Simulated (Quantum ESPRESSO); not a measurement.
# GdAlO3: parallel moments in the primitive cell

Wanted: the size of the moments of GdAlO3 in the parallel state.

Program: Quantum ESPRESSO 7.5. Level of theory: PBE with U = 7.5 eV on Gd f (atomic projectors); plane waves with SSSP 1.3 efficiency PBE potentials, no spin-orbit coupling. Results are calculated unless marked as measured.

Report form: the programs' logs are mostly left out.

**1. The structure**

Symmetry: Pm-3m, No. 221, cubic system. The conventional cell has a = 3.735 Å, b = 3.735 Å, c = 3.735 Å, α = 90.00°, β = 90.00°, γ = 90.00°. Nearest to Gd lie 12 O at 2.64 Å. Nearest to Al lie 6 O at 1.87 Å. Nearest to O lie 2 Al at 1.87 Å and 4 Gd at 2.64 Å. Farther neighbours and most contacts between anions are not listed.

The cell comes from Materials Project 2023-11-01, a database of computed structures, and need not be the stable phase.

**2. Start 1: ferro +**

The signs are those of the starting moments on the seeded atoms, the atoms that are given a moment.

File pw.in:

```
&CONTROL
  calculation = 'scf'
  prefix = 'pwscf'
  outdir = './tmp'
  pseudo_dir = './pseudo'
  disk_io = 'nowf'
/
&SYSTEM
  ibrav = 0
  nat = 5
  ntyp = 3
  ecutwfc = 55
  ecutrho = 440
  nbnd = 32
  occupations = 'smearing'
  smearing = 'fd'
  degauss = 0.00734986
  nspin = 2
  starting_magnetization(1) = 0.3889
  starting_magnetization(2) = 0
  starting_magnetization(3) = 0
/
&ELECTRONS
  conv_thr = 1d-08
  electron_maxstep = 150
  mixing_beta = 0.3
/
ATOMIC_SPECIES
Gd    157.2500 Gd.paw.z_18.atompaw.wentzcovitch.v1.2.upf
Al     26.9815 Al.pbe-n-kjpaw_psl.1.0.0.UPF
O      15.9990 O.pbe-n-kjpaw_psl.0.1.UPF
CELL_PARAMETERS bohr
   7.0587469056    0.0000000000    0.0000000000
   0.0000000000    7.0587469056    0.0000000000
   0.0000000000    0.0000000000    7.0587469056
ATOMIC_POSITIONS crystal
Gd      0.0000000000    0.0000000000    0.0000000000
Al      0.5000000000    0.5000000000    0.5000000000
O       0.0000000000    0.5000000000    0.5000000000
O       0.5000000000    0.0000000000    0.5000000000
O       0.5000000000    0.5000000000    0.0000000000
K_POINTS automatic
6 6 6 0 0 0
HUBBARD {atomic}
U Gd-4f 7.5000
```

Run with:

```console
$ OMP_NUM_THREADS=1 mpirun -n 2 pw.x -nk 2 -in pw.in > pw.out
```

Elapsed: 56 s, on 2 MPI ranks of Arm Neoverse V2, shared host; peak memory 0.74 GiB.

Spin moment in the atom's sphere by atom:

| atom | spin moment in the atom's sphere (μB) |
| --- | --- |
| Gd1 | 6.96 |
| Al2 | 0.00 |
| O3 | -0.02 |
| O4 | -0.02 |
| O5 | -0.02 |

Numbers from this step:

- smearing term TS: 1.94e-7 eV
- magnetization: 7 μB
- absolute magnetization: 7.136 μB
- final state: ferromagnetic

Spin density in the ac plane at fractional y = 0.500, with atoms of Al and O within 0.2 Å of it.

Ten even steps from '0' (-3.23 × 1e-2 e/Å³) to '9' (0.31 × 1e-2 e/Å³), each cell a mean:
```
99997435368999
99998789788999
99998899989999
88899999999988
57899999999886
05899999999973
27999999999995
05899999999983
26899999999874
78899999999887
99999999999999
99998889888999
99998657578999
99997202058999
```
Columns run along a (3.7 Å), rows up along c (3.7 Å). Atoms in or near the plane, at fractional coordinates: Al at (0.50, 0.50), O at (0.00, 0.50), O at (0.50, 0.00).

Valence density in the ac plane at fractional y = 0.500, with atoms of Al and O within 0.2 Å of it. It is the smooth field of the valence electrons, not physical close to the nuclei.

Ten even steps from '0' (0.1 e/Å³) to '9' (6.3 e/Å³), each cell a mean:
```
00001489720000
00000245310000
00000011100000
00000000000000
32100000000012
85200000000137
98310000000159
97310000000148
53100000000024
11000000000001
00000011000000
00000133210000
00001378520000
00001599830000
```
Columns run along a (3.7 Å), rows up along c (3.7 Å). Atoms in or near the plane, at fractional coordinates: Al at (0.50, 0.50), O at (0.00, 0.50), O at (0.50, 0.00).

**3. Run 2 (no spin polarisation)**

Changes to pw.in since step 2:

```diff
@@ -13,3 +13,3 @@
   ecutrho = 440
-  nbnd = 32
+  nbnd = 28
   occupations = 'smearing'
@@ -17,6 +17,2 @@
   degauss = 0.00734986
-  nspin = 2
-  starting_magnetization(1) = 0.3889
-  starting_magnetization(2) = 0
-  starting_magnetization(3) = 0
 /
```

It took 65 s on 2 MPI ranks; peak memory 0.68 GiB.

Numbers from this step:

- smearing term TS: 0.2144 eV
- final state: non-magnetic (no spin polarisation)

**4. The states side by side**

An order is kept where moments of 0.15 μB or more survive with the typed signs; meshes match where a doubled cell samples the same k points as the first cell.

Orders:

| start | final state | typed order kept | energy over the lowest (meV a seeded atom) | largest site moment (μB) | net moment (μB a cell of the first run) | mesh matched | CPU time (s) |
| --- | --- | --- | --- | --- | --- | --- | --- |
| ferro + | ferromagnetic | yes | 0 | 6.961 | 7 | yes | 111.5 |
| no spin polarisation | non-magnetic | - | 10422 | 0 | 0 | yes | 130.3 |

**5. The lowest state again, with its states saved**

Changes to pw.in since step 3:

```diff
@@ -5,3 +5,3 @@
   pseudo_dir = './pseudo'
-  disk_io = 'nowf'
+  disk_io = 'low'
 /
@@ -9,2 +9,3 @@
   ibrav = 0
+  celldm(1) = 8
   nat = 5
@@ -13,3 +14,3 @@
   ecutrho = 440
-  nbnd = 28
+  nbnd = 36
   occupations = 'smearing'
@@ -17,2 +18,6 @@
   degauss = 0.00734986
+  nspin = 2
+  starting_magnetization(1) = 0.3889
+  starting_magnetization(2) = 0
+  starting_magnetization(3) = 0
 /
@@ -27,6 +32,6 @@
 O      15.9990 O.pbe-n-kjpaw_psl.0.1.UPF
-CELL_PARAMETERS bohr
-   7.0587469056    0.0000000000    0.0000000000
-   0.0000000000    7.0587469056    0.0000000000
-   0.0000000000    0.0000000000    7.0587469056
+CELL_PARAMETERS alat
+   0.8823433632058    0.0000000000000    0.0000000000000
+   0.0000000000000    0.8823433632058    0.0000000000000
+   0.0000000000000    0.0000000000000    0.8823433632058
 ATOMIC_POSITIONS crystal
```

Run time: 59 s. Hardware: 2 MPI ranks; peak memory 0.76 GiB.

This step gave:

| Property | Result |
| --- | --- |
| smearing term TS | 1.94e-7 eV |
| magnetization | 7 μB |
| absolute magnetization | 7.136 μB |
| final state | ferromagnetic |
| largest moment | 6.961 μB |

**6. Löwdin moments**

projwfc.x projects the saved states on orthogonalised atomic orbitals of the pseudopotential files.

The job ended after 3.8 s (2 MPI ranks; peak memory 0.3 GiB; 7.7 s of CPU time).

| atom | moment in the sphere (μB) | Löwdin moment (μB) | Löwdin charge (e) |
| --- | --- | --- | --- |
| Gd1 | 6.961 | 7.048 | 17.783 |
| Al2 | 0.000 | 0.003 | 1.829 |
| O3 | -0.021 | -0.018 | 6.414 |
| O4 | -0.021 | -0.018 | 6.414 |
| O5 | -0.021 | -0.018 | 6.414 |

**7. Occupations of the corrected shells in the lowest state**

Occupations of the Hubbard shells:

| block | type | shell | spin | electrons | occupation numbers |
| --- | --- | --- | --- | --- | --- |
| 1 | Gd | 4f | up | 7.003 | 1.000 1.000 1.000 1.001 1.001 1.001 1.001 |
| 1 | Gd | 4f | down | 0.0459 | 0.003 0.003 0.003 0.003 0.011 0.011 0.011 |

**8. Outcome**

```json
{
 "state found": "ferromagnetic (from ferro +)",
 "largest site moment": "6.96 μB",
 "state without moments (under the same U)": "10422 meV a seeded atom higher"
}
```

What this shows: Under a U the spinless run pays the Hubbard penalty of a partly filled shell, so its energy overstates what forming the moments gains. The largest moment reads 6.96 μB in the sphere and 7.05 μB by Löwdin projection; a site moment hangs on how space is shared out. No opposed start was run, so this says nothing of the order that the crystal takes. The 4f shell is half filled, so the spin-only picture is fair. Energies are free energies at an electronic temperature of 1160 K, which lowers moments and differences where the moments are itinerant.

[Logs and program files are shortened in this print: banners, set-up blocks, solver, clock and traceback lines can be left out without a mark of their own.]

[Logs are printed without paths, hosts, clocks, repeated set-up lines and the standing remarks that a program may print on its own settings, such as how far it seeks lower states.]

[Hosts, paths, dates, database ids (printed as entryN), source tags and the programs' standing remarks are cut or masked in the printed files.]

[Where a cell is said to come from a database of computed structures, the database is the Materials Project.]
